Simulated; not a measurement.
# Predicting a coupling of CoO from a short series in isotropic strain

How does one exchange coupling of CoO follow strain? One row of the series is withheld as a test of the fit.

Calculated with an electronic-structure code; PBEsol with U = 3.5 eV on Co d; plane-wave spin-polarised DFT, collinear, PAW, exchange couplings from one run's states; PAW set soft_1.

In doubt: couplings from runs with rigid moments are approximate, which bears on exchange couplings and what follows from them.

### 1. The starting structure

It takes space group I4/mmm (No. 139, tetragonal). Conventional cell: a = 3.016 Å, b = 3.016 Å, c = 4.214 Å, α = 90.00°, β = 90.00°, γ = 90.00°. Nearest to Co lie 6 O at 2.11 to 2.13 Å. O has 6 Co at 2.11 to 2.13 Å nearest. Farther neighbours and most contacts between anions are not listed.

### 2. The reference run

File input.yaml:

```yaml
crystal:
  lattice:
    - [-1.508, 1.508, 2.1072475377]
    - [3.016, -3.016, 4.2144950754]
    - [1.508, 1.508, -2.1072475377]
  atoms:
    - { symbol: Co, position: [0.0, 0.0, 0.0], spin: 2.5 }
    - { symbol: Co, position: [0.0, 0.5, 0.0], spin: -2.5 }
    - { symbol: O, position: [0.5, 0.25, 0.0] }
    - { symbol: O, position: [0.5, 0.75, 0.0] }
magnetization:
  spin_polarized: true
kpoints:
  mp_grid: { grid: [12, 6, 12] }
  band_path:
    path:
      - [0.0, 0.0, 0.0]
      - [0.3445074879, -0.6890149759, 0.3445074879]
      - [0.6554925121, -0.3109850241, -0.3445074879]
      - [0.5, 0.0, -0.5]
      - [0.0, 0.0, 0.0]
      - [0.5, 0.5, -0.5]
      - [0.6859850241, 0.1280299517, -0.3140149759]
    npoints: 11
hamiltonian:
  xc: pbesol
  hubbard:
    sites: [{ species: Co, l: d, u_eff: 3.5, starting_ns: occupation_matrices }]
    projectors: ortho-atomic
  pseudopotentials: { kind: paw, paw: { folder: soft_1 }, xc_functional: pbe }
scf:
  occupations: { method: fermi_dirac, width: 0.05 }
  lower_state_search: "off"
output:
  write_bands: true
  eigenstates:
    nscf_kmesh: { grid: [12, 6, 12] }
    top_band: c46
    exchange_couplings: { magnetic: [{ species: Co }], moments: rigid }
checkpoint:
  read: ground.run
```

The run is started by

```
dft run input.yaml --threads 4 --pin off --max-ram 8192MiB --backend cpu --events-out ev --progress --plain --runs-dir out
```

Numbers of over 12 decimals in the logs are rounded to 6 here.

Log:

```text
[...]
k-point 1 ↑: bands = [... 19 lower, 11.3844, 11.6075, 11.6812, 12.0758, 15.2898, 15.7318, 16.4516, 16.6244, ... 4 higher]
  k-point 2 ↑: bands = [... 19 lower, 11.3217, 11.5212, 12.0144, 12.0745, 15.3210, 15.7975, 16.6200, 17.6200, ... 4 higher]
  k-point 241 ↓: bands = [... 19 lower, 11.6572, 11.7914, 12.1992, 12.4485, 15.5725, 16.3662, 16.4252, 20.9235, ... 4 higher]
Occupation matrices written to <dir>
[key lines of the parts left out:]
SCF converged after 15 iterations
Magnetization: 0.0000 μB (23.0000 up, 23.0000 down)
Free energy (F): -11302.981844 eV
Fermi energy:    13.996286 eV
```

Elapsed: 42 s, on 4 threads of Arm Neoverse V2, shared host; peak memory 1.2 GiB.

The state is antiferromagnetic, the couplings are taken by the formula for rigid moments, and E = −Σ J_ij e_i·e_j over ordered pairs of unit vectors. The series follows the Co–Co pairs at 4.21 Å that are the strongest in this run. The other runs scale the cell and the atoms with it by 1 + ε, without relaxing, and converge the same order anew.

### 3. The series

| strain ε (%) | J (meV) | mean-field temperature (K) | largest moment (μB) | cheapest rotation on the mesh | gap |
| --- | --- | --- | --- | --- | --- |
| -4 | -11.46 | 612 | 2.44 | not negative | open |
| -2 | ? | ? | ? | ? | ? |
| -1 | -9.137 | 480 | 2.49 | not negative | open |
| 0 | -8.456 | 442 | 2.51 | not negative | open |
| +1 | -7.831 | 407 | 2.53 | not negative | open |
| +2 | -7.241 | 375 | 2.54 | not negative | open |
| +4 | -6.189 | 318 | 2.57 | not negative | open |

The cheapest rotation is the lowest energy of a small turn of the moments; a negative one marks a state that is not the lowest by its couplings. Wanted: J at strain ε = -2 %.

### 4. The fit

J is a net of several terms, and no law is assured; as a first guess try a power of the distance, |J| ∝ d^(−n), a straight line of ln|J| against ln(1 + ε): ln|J| = a + b ln(1 + ε), with n = −b.

| x = ln(1 + ε) | y = ln\|J\| | x − x̄ | y − ȳ | fit |
| --- | --- | --- | --- | --- |
| -0.04082 | 2.439 | -0.0438 | 0.331 | 2.445 |
| -0.01005 | 2.212 | -0.0131 | 0.105 | 2.208 |
| 0 | 2.135 | -0.00302 | 0.0271 | 2.131 |
| 0.009950 | 2.058 | 0.00693 | -0.0497 | 2.054 |
| 0.01980 | 1.980 | 0.0168 | -0.128 | 1.979 |
| 0.03922 | 1.823 | 0.0362 | -0.285 | 1.829 |

With x̄ = 0.003017 and ȳ = 2.108, least squares gives b = Σ(x − x̄)(y − ȳ)/Σ(x − x̄)² = -7.689 and a = ȳ − b x̄ = 2.131. At x = -0.02020 the line gives y = 2.286, so J = -9.84 meV.

### 5. Outcome

| Item | Value |
| --- | --- |
| J predicted by the fit | -9.84 meV |
| J of the withheld run | -9.86 meV |
| mean-field temperature of the withheld run | 521 K |
| largest moment of the withheld run | 2.48 μB |
| its cheapest rotation and gap | not negative, open |

The fit predicts -9.84 meV, and the withheld run gave -9.86 meV: a miss of under 1 %. The line holds the rows used within 1 % of J. The mean exponent is n = 7.7; between neighbouring rows it runs from 7.4 to 8.1. At constrained moments the reference run gives -7.71 meV for these pairs.

To bear in mind: Computed site moments are counted inside spheres whose size follows the cell. Couplings at rigid moments can miss size and sign. Atoms were strained with the cell and not relaxed. Temperatures are mean-field values for classical spins, which lie above the model's own transition. Against total energies, these couplings put the other orders at 106 meV («ferro +», self-consistent 103), 109 meV («antiferro q=(0,0,1/2) +−», self-consistent 123) and 109 meV («antiferro q=(1/2,1/2,1/2) +−», self-consistent 123) a magnetic atom above «antiferro q=(0,1/2,0) +−» (free energies at a smearing of 0.05 eV; pairs out to 9.5 Å, the last 1 Å of which moves the sums by up to 0.22 meV; q in fractions of the reciprocal vectors of the smallest cell). The cell is a database entry; whether it is the phase that this substance takes at low temperature was not checked, so the results belong to this structure alone. The program's own search for lower states was off in the run that this rests on.

[Logs and program files are shortened in this print: banners, set-up blocks, solver, clock and traceback lines can be left out without a mark of their own.]

[Logs are printed without paths, hosts, clocks, repeated set-up lines and the standing remarks that a program may print on its own settings, such as how far it seeks lower states.]

[Hosts, paths, dates, database ids (printed as entryN), source tags and the programs' standing remarks are cut or masked in the printed files.]

[Where a cell is said to come from a database of computed structures, the database is the Materials Project.]
